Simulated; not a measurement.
# CdS (Fm-3m): phonons and vibrational spectra, part 2 of 2

Aim: the phonons of CdS (Fm-3m) at a cell relaxed beforehand at this level. After the zone centre comes a 4×4×4 q mesh on a 16×16×16 k mesh.

DFT LDA, scalar-relativistic, plane waves, PAW; PAW set soft_1.

So far. Step 2 (Zone-centre response): Before it was imposed, the acoustic sum rule was missed by 9.8e-5 eV/Å². Small misses are needed for a sound result but don't prove that mesh and cutoff are converged. The lowest optical mode is real, 152 cm⁻¹.

## 3. Phonons on a q mesh

Stability and thermal properties need the whole zone. Linear response on a 4×4×4 q mesh gives force constants as far as a supercell of that size would.

Input file input.yaml:

```yaml
crystal:
  lattice:
    - [0.0, 2.6698506594, 2.6698506594]
    - [2.6698506594, 0.0, 2.6698506594]
    - [2.6698506594, 2.6698506594, 0.0]
  atoms:
    - { symbol: Cd, position: [0.0, 0.0, 0.0] }
    - { symbol: S, position: [0.5, 0.5, 0.5] }
kpoints:
  mp_grid: { grid: [16, 16, 16] }
hamiltonian:
  xc: lda
  pseudopotentials: { kind: paw, paw: { folder: soft_1 }, xc_functional: pbe }
scf:
  occupations: { method: methfessel_paxton, width: 0.2 }
output:
  eigenvalues: true
phonons:
  method: dfpt
  qmesh: [4, 4, 4]
  temperatures: { t_max: 1000, t_step: 50 }
  qpath:
    path:
      - [[0.0, 0.0, 0.0], [0.5, 0.0, 0.5], [0.625, 0.25, 0.625]]
      - [[0.375, 0.375, 0.75], [0.0, 0.0, 0.0], [0.5, 0.5, 0.5], [0.5, 0.25, 0.75], [0.5, 0.0, 0.5]]
    npoints: 10
```

On the command line:

```sh
dft run input.yaml --threads 4 --pin off --max-ram 10240MiB --backend cpu --events-out ev --progress --plain --runs-dir out
```

Numbers of over 12 decimals in the logs are rounded to 6 here.

Log:

```text
[...]
Crystal: 2 atoms, lattice volume = 38.062 Å³
Basis set: ecut = 420 eV, 725 PW (Γ), exchange–correlation on 54×54×54 points (8 copies of the dense FFT grid, shifted against one another)
Bands: 17, of which v1, the nominal top of the filled ones, is band 13 counted from 1 (12 counted from 0)
Symmetry: 48 space group operations
k-points: 145 of 4096
[...]
SCF iter   1: F=—  HF=-8988.607499 eV  |F-HF|=—  |Δ(HF+E_count)|=         —  Δρ=2.45e-2  dr2=1.71e-1  ethr=3.10e-3  ⟨swp⟩=6.3  Hψ=12601  notcnv=0
[...]
SCF iter   9: F=-8988.557133 eV  HF=-8988.557133 eV  |F-HF|=3.64e-12  |Δ(HF+E_count)|=  1.47e-10  S|Δr|=    0.00e0  Δρ=9.89e-8  dr2=2.85e-12  ethr=1.00e-12  ⟨swp⟩=5.1  Hψ=13052  notcnv=0
SCF 1 converged in 9 iterations: F = -8988.557133 eV  dr2 = 2.85e-12
[...]
iter 1 solved again at ethr=2.73e-8 eV; its pass at ethr=3.10e-3 eV (dr2=7.10e-6 eV) is discarded
SCF iter   1: F=—  HF=-8988.557128 eV  |F-HF|=—  |Δ(HF+E_count)|=         —  Δρ=4.06e-7  dr2=2.88e-11  ethr=2.73e-8  ⟨swp⟩=4.4  Hψ=20886  notcnv=0
eigensolver tolerance schedule: the retry pair's looser diagonalisation over-reported the residual by 246149.75 of it (diagonalisation noise at an unbounded share of the residual, at the tolerance the schedule requests for it); recorded, not acted on — ethr = c·dr2/N_el stays at c = 1.0e-1
[...]
SCF iter   2: F=—  HF=-8988.557133 eV  |F-HF|=—  |Δ(HF+E_count)|=   4.98e-6  S|Δr|=    0.00e0  Δρ=4.51e-7  dr2=4.98e-11  ethr=1.00e-12  ⟨swp⟩=4.0  Hψ=6096  notcnv=0
[...]
SCF iter   4: F=-8988.557133 eV  HF=-8988.557133 eV  |F-HF|=5.46e-12  |Δ(HF+E_count)|=  1.82e-12  S|Δr|=    0.00e0  Δρ=1.42e-7  dr2=4.02e-12  ethr=1.00e-12  ⟨swp⟩=2.4  Hψ=5333  notcnv=0
SCF 2 converged in 4 iterations: F = -8988.557133 eV  dr2 = 4.02e-12
phonons: the bands overlap, so this run is a metal and interpolates without the dipole-dipole term. If the crystal is really an insulator or semiconductor, its LO-TO splitting is missing
NSCF: frozen V_eff on 145 k-points
[...]
DFPT response loops at q = (0, 0, 0) (fractional): preconditioner auto → Kerker (q_TF=auto, 2.560 Å⁻¹) (partly filled bands, converged f_vac=0.000); β = 1.00, the filter's whole step (`scf.mixing.beta` (0.50) is not read by the response loops under this deck's `scf.mixing.preconditioner`; to damp them name `kerker` or `kerker_dos`, under which they read `scf.mixing.beta`, and type it under 1.00, their step now; both keys bind the ground state too); Broyden in place of MSR1
[...]
SCF converged after 9 iterations
[...]
Free energy (F): -8988.557133 eV
[...]
Internal energy: -8988.559394 eV  (E = F + TS)
E sigma→0 (E₀):  -8988.557698 eV
Entropy (-TS):   0.002261 eV (1.131 meV/atom)
Fermi energy:    10.783940 eV
[...]
--- Band table (eV; the first three rows and the last of 145) ---
  k-point 0: bands = [... 9 lower, 2.8670, 9.7502, 9.7502, 9.7502, 11.6997, 19.8095, 19.8095, 19.8095]
  k-point 1: bands = [... 9 lower, 2.8761, 9.3399, 9.7825, 9.7825, 12.1061, 19.3277, 19.7807, 19.7807]
  k-point 2: bands = [... 9 lower, 2.9034, 8.5554, 9.8754, 9.8754, 12.8650, 18.5326, 19.4980, 19.4980]
  k-point 144: bands = [... 9 lower, 3.8298, 7.0433, 7.0433, 7.4388, 14.1876, 17.3348, 18.2425, 18.2425]
--- Phonons (Γ-DFPT): 2 representative perturbations + reference (Σ response iterations 6) ---
  ASR residual: 1.005e-4 → 0.000e0 eV/Å²; symmetrization residual: 6.873e-7 eV/Å²
  ASR residual per site (eV/Å²): 3.26e-5 1.01e-4
  Γ frequencies (cm⁻¹): 0.00 0.00 0.00 151.82 151.82 151.82
--- Phonons (arbitrary-q DFPT): 8 irreducible q on the 4×4×4 mesh ---
  q = [0.0000, 0.0000, 0.0000] (star 1, of the zone-centre solve; hermiticity 6.50e-7, symmetrization 6.58e-12): -0.00 -0.00 0.00 151.82 151.82 151.82
  q = [0.0000, 0.0000, 0.2500] (star 8, 2 solved perturbations on 2176 of 4096 k-point pairs; hermiticity 8.88e-7, symmetrization 2.49e-12): 62.20 62.20 113.43 132.51 132.51 272.37
[...]
q = [0.0000, 0.2500, 0.2500] (star 6, 4 solved perturbations in 3616 linear systems a pass and spin channel, the states on 1160 of 4096 k-point pairs; hermiticity 7.97e-7, symmetrization 7.93e-13): 48.94 48.94 115.60 186.54 186.54 244.24
[...]
sum rule: each row above includes the acoustic sum rule's correction from the zone centre's row sums; it moved no ω² by more than (0.92 cm⁻¹)²
  mesh force constants: q→R imaginary residual 4.71e-18; ASR residual 1.005e-4 → 0.000e0 eV/Å²; symmetrization residual 3.553e-15 eV/Å²
  interpolated dispersion: 62 rows × 6 modes
  density of states and harmonic sums: on the 20×20×20 q-mesh, interpolated from the force constants of a 4×4×4 supercell (no non-analytic term)
  largest difference from the sums on the solved wave vectors: F 2.47e-2 eV, S 3.54e-5 and C_V 1.10e-5 eV/K
  zero-point energy: 0.052696 eV/cell   skipped modes (ω ≤ 0): 22, of them read as no rigid motion or as one in doubt: 19 (4.700e-2 modes/cell left out, lowest -71.71 cm⁻¹)   left out of the sums: 7.90e-3 of the cell's modes: C_V's classical limit lies that fraction below 3 k_B per atom; for a crystal, a wire or a layer, F and S can be off by more, and a phonons.interpolated_qmesh denser along its periods is the remedy for the sampling
```

It took 7.3 min on 4 threads of Arm Neoverse V2, shared host; peak memory 5.3 GiB; 28 min of CPU time.

Numbers from this step:

- sum-rule residual before enforcement: 1.01e-4 eV/Å²
- lowest frequency on the path: -71.71 cm⁻¹
- highest frequency on the path or at a solved wavevector: 286.4 cm⁻¹
- lowest mode on the q mesh (acoustic modes at Γ apart): -71.71 cm⁻¹

Frequencies (cm⁻¹) solved at each irreducible wavevector; negative means imaginary. Frequencies by wavevector, by row:

```
q in reciprocal lattice units  star  mode 1  mode 2  mode 3  mode 4  mode 5  mode 6
                        0 0 0     1       0       0       0   151.8   151.8   151.8
                     0 0 0.25     8    62.2    62.2   113.4   132.5   132.5   272.4
                     0 0 -0.5     4   -71.7   -71.7    94.3    94.3   157.8   277.8
                  0 0.25 0.25     6    48.9    48.9   115.6   186.5   186.5   244.2
                  0 0.25 -0.5    24    73.9    86.8     117   163.6   196.7   266.4
                 0 0.25 -0.25    12    37.4    69.5    93.7   132.8   221.2   259.8
                  0 -0.5 -0.5     3    56.1    56.1    85.9   208.5   208.5   263.3
              0.25 -0.5 -0.25     6    77.2    77.2     110   210.8   240.7   240.7
```

Interpolated from a 4×4×4 q mesh. Phonon branches along the path, in cm⁻¹:

```
    point  branch 1  branch 2  branch 3  branch 4  branch 5  branch 6
        Γ         0         0         0       152       152       152
  halfway        49        49       116       186       186       244
        X        56        56        86       208       208       263
  halfway        64        75        84       202       222       261
        U        77        80       102       175       244       252
jump to K        77        80       102       175       244       252
  halfway        56        63        93       124       203       262
        Γ         0         0         0       152       152       152
  halfway        62        62       113       132       132       272
        L       -72       -72        94        94       158       278
  halfway        79        89       124       129       185       270
        W        77        77       110       211       241       241
  halfway        68        83        88       211       221       258
        X        56        56        86       208       208       263
```

The phonon branches as a text plot (rows in cm⁻¹):

```
    279 |                                   **********
    264 |        ********    ****                     ***     ***
    249 |      **        ****    *         *             * ***
    234 |    **         **  *     **                     ****
    219 |              *     ***          *             *    **
    204 |   *    *******        *   *                  * ********
    189 |  *   **       **       *       *            *
    174 |   ***           *       **                    *
    160 | **                        **  **      ***  *
    145 |*                 *        ***** **  **   **  *
    130 |                   ***** **        **       **
    115 |      ***         **    *          **      *  *****
    100 |    **   **     **  ** *          *  ********      **
     85 |   *       ********   *  **                ****** ******
     70 |  *           **********   *     *  *       *   *******
     55 |      ********      ** ****     * ** *    *           **
     40 | * ***                   ****    *         *
     25 |  *                   *     *  **
     10 | *                          *  *
     -5 |*                            **
    -19 |                                      *
    -34 |
    -49 |                                         **
    -64 |                                       ***
         Γ           X  U|K            Γ         L        W     X
```

Tetrahedra on a 20×20×20 mesh, mean over bins of 5 cm-1. Interpolated from a 4×4×4 q mesh. Phonon density of states against wavenumber; read off at these points:

wavenumber (cm⁻¹), phonon density of states (1/cm⁻¹/cell) and a bar:
```
      -72     0.0000 
      -62     0.0005 
      -52     0.0008 
      -42     0.0007 
      -32     0.0006 
      -22     0.0006 
      -12     0.0007 
       -2     0.0008 
        8     0.0010 
       18     0.0015 #
       22     0.0019 #
       32     0.0037 ##
       42     0.0074 ####
       52     0.0190 ##########
       62     0.0448 #######################
       72     0.0538 ###########################
       78     0.0597 ##############################
       82     0.0513 ##########################
       92     0.0392 ####################
      102     0.0219 ###########
      112     0.0331 #################
      118     0.0386 ###################
      122     0.0289 ###############
      132     0.0361 ##################
      142     0.0158 ########
      152     0.0173 #########
      162     0.0143 #######
      172     0.0152 ########
      182     0.0163 ########
      192     0.0176 #########
      198     0.0182 #########
      202     0.0192 ##########
      208     0.0188 #########
      218     0.0138 #######
      228     0.0130 #######
      238     0.0100 #####
      248     0.0060 ###
      258     0.0464 #######################
      268     0.0260 #############
      278     0.0185 #########
      288     0.0003
```

Phonopy on the run's constants, 19x19x19 mesh, Gaussian sigma 2.7 cm-1. Interpolated from a 4×4×4 q mesh. Table of partial phonon density of states by wavenumber; read off at these points; values in 1/cm⁻¹/cell:

```
wavenumber (cm⁻¹)       Cd        S
            -70.0        0   3.8e-4
            -60.0        0   6.0e-4
            -50.0   1.2e-6   5.5e-4
            -40.0   2.0e-5  0.00200
            -30.0   1.0e-5   4.2e-4
            -20.0   1.0e-5   4.6e-4
            -10.0   1.3e-5   9.0e-4
              0.0   4.8e-5   4.8e-5
             10.0   1.9e-5   7.7e-5
             20.0   3.7e-4   7.0e-4
             30.0  0.00153  0.00184
             40.0  0.00337  0.00320
             50.0   0.0102  0.00477
             60.0   0.0285  0.00806
             70.0   0.0438  0.00854
             77.6   0.0501  0.00775
             80.0   0.0472  0.00664
             90.0   0.0443  0.00355
            100.0   0.0180  0.00551
            110.0   0.0209  0.00479
            118.6   0.0270  0.00553
            120.0   0.0261  0.00592
            130.0   0.0214  0.00857
            140.0   0.0119   0.0108
            150.0  0.00597  0.00938
            160.0  0.00164  0.00905
            170.0  0.00164   0.0149
            180.0  0.00134   0.0131
            190.0  0.00134   0.0153
            195.9  0.00146   0.0196
            200.0  0.00132   0.0168
            210.0  0.00124   0.0160
            220.0   7.8e-4   0.0117
            230.0   8.4e-4   0.0125
            240.0   4.8e-4  0.00745
            250.0   6.1e-4   0.0109
            260.0  0.00170   0.0457
            270.0   8.9e-4   0.0236
            280.0   5.3e-4   0.0121
            290.0   2.0e-5   2.9e-4
            300.0        0        0
```

Second derivatives of the energy by pair, one row for each kind of neighbour of each atom listed. Each entry sums the pair over the periodic images of the supercell that the q mesh stands for, and in a polar crystal it holds the long-range dipole part too. Force constants by pair, by row:

```
atom  neighbour  distance (Å)  third of the trace (eV/Å²)  along the pair's line (eV/Å²)
 Cd1     itself             0                       4.446                              –
 Cd1          S          2.67                     -0.5028                          -1.28
 Cd1         Cd         3.776                     -0.0212                        -0.6093
 Cd1          S         4.624                     -0.0132                         0.1677
 Cd1         Cd          5.34                      -0.222                        -0.6035
 Cd1          S          5.97                      0.0251                         0.1698
 Cd1         Cd          6.54                     -0.0068                        -0.0841
  S2     itself             0                        4.72                              –
  S2         Cd          2.67                     -0.5028                          -1.28
  S2          S         3.776                     -0.1828                         -1.175
  S2         Cd         4.624                     -0.0132                         0.1677
  S2          S          5.34                       0.191                         0.2203
  S2         Cd          5.97                      0.0251                         0.1698
  S2          S          6.54                     -0.0146                        -0.0708
```

Symmetry leaves 8 wavevectors to solve. The lowest mode among them, the acoustic zeros apart, lies at q = (0, 0, -0.5) and is imaginary, 71.7i cm⁻¹, so the energy falls along it.

## 4. Another isotope, element Cd, natural mass 112.414 amu

An isotope changes the mass and not the force constants, so no new electronic calculation is needed; the shifts show which modes move this element.

The same force constants with the mass of Cd changed from 112.414 to 115.905 u (phonopy, no LO-TO term). Both lists are sorted by frequency; levels can cross, so a row need not hold one and the same mode. Modes under 3 cm⁻¹ are left out. Isotope shifts, by row:

```
          q  rank  natural mass (cm⁻¹)  changed mass (cm⁻¹)
      0 0 0     4                151.8                151.3
      0 0 0     5                151.8                151.3
      0 0 0     6                151.8                151.3
   0 0 0.25     1                 62.2                61.45
   0 0 0.25     2                 62.2                61.45
   0 0 0.25     3                113.4                111.9
   0 0 0.25     4                132.5                132.1
   0 0 0.25     5                132.5                132.1
   0 0 0.25     6                272.4                271.9
   0 0 -0.5     1               -71.71               -71.71
   0 0 -0.5     2               -71.71               -71.71
   0 0 -0.5     3                94.33                92.89
   0 0 -0.5     4                94.33                92.89
   0 0 -0.5     5                157.8                155.3
   0 0 -0.5     6                277.8                277.8
0 0.25 0.25     1                48.94                48.29
0 0.25 0.25     2                48.94                48.29
0 0.25 0.25     3                115.6                113.9
0 0.25 0.25     4                186.5                186.2
0 0.25 0.25     5                186.5                186.2
0 0.25 0.25     6                244.2                244.2
```

A mode of this element alone would shift by -1.52 %. The highest zone-centre frequency without the field goes from 151.8 to 151.3 cm⁻¹ (-0.3 %). The product of the frequency ratios over all optical modes at Γ is 0.990; the product rule, (m/m′)^(3k/2) (M′/M)^(3/2) with k = 1 such atoms and M the mass of the cell, gives 0.990.

## 5. Isotope substitution, element S, natural mass 32.06 amu

The same for S, from 32.06 to 33.97 u.

A mode of this element alone would shift by -2.85 %. The highest zone-centre frequency without the field goes from 151.8 to 148.5 cm⁻¹ (-2.2 %). The product of the frequency ratios over all optical modes at Γ is 0.935; the product rule, (m/m′)^(3k/2) (M′/M)^(3/2) with k = 1 such atoms and M the mass of the cell, gives 0.935.

## 6. Summary of results

| Quantity | Value |
| --- | --- |
| space group (within 0.01 Å) | Fm-3m |
| volume per atom | 19.0 Å³ |
| electronic character | no gap on this mesh |
| highest optical mode at the zone centre (no LO-TO term) | 152 cm⁻¹ |
| lowest optical zone-centre mode | 152 cm⁻¹ |
| lowest mode on the q mesh (acoustic modes at Γ apart) | -71.7 cm⁻¹ |
| highest frequency on the path or at a solved wavevector | 286 cm⁻¹ |
| imaginary modes on the 4×4×4 q mesh | yes |

In words: Modes are clearly imaginary (beyond 10i cm⁻¹) at 1 of the 8 irreducible wavevectors, most at q = (0, 0, -0.5) (71.7i cm⁻¹), so this structure is not a minimum of the energy. The optical modes at Γ form one degenerate level at 152 cm⁻¹. The highest mode in this list at Γ, 151.8 cm⁻¹, is mostly motion of S (78 % of the kinetic energy). With no gap, or one that is small against the smearing, the frequencies hang on the k mesh and the smearing, most of all near Kohn anomalies. A semilocal functional can close a gap that the real compound would have, so the metallic treatment may be an artefact of the level. The PAW files were made for PBE and serve the other functionals too. These are harmonic frequencies at zero temperature: anharmonic shifts, linewidths and thermal expansion are left out.

[Logs are printed without paths, hosts, clocks, repeated set-up lines and the standing remarks that a program may print on its own settings, such as how far it seeks lower states.]

[Hosts, paths, dates, database ids (printed as entryN), source tags and the programs' standing remarks are cut or masked in the printed files.]
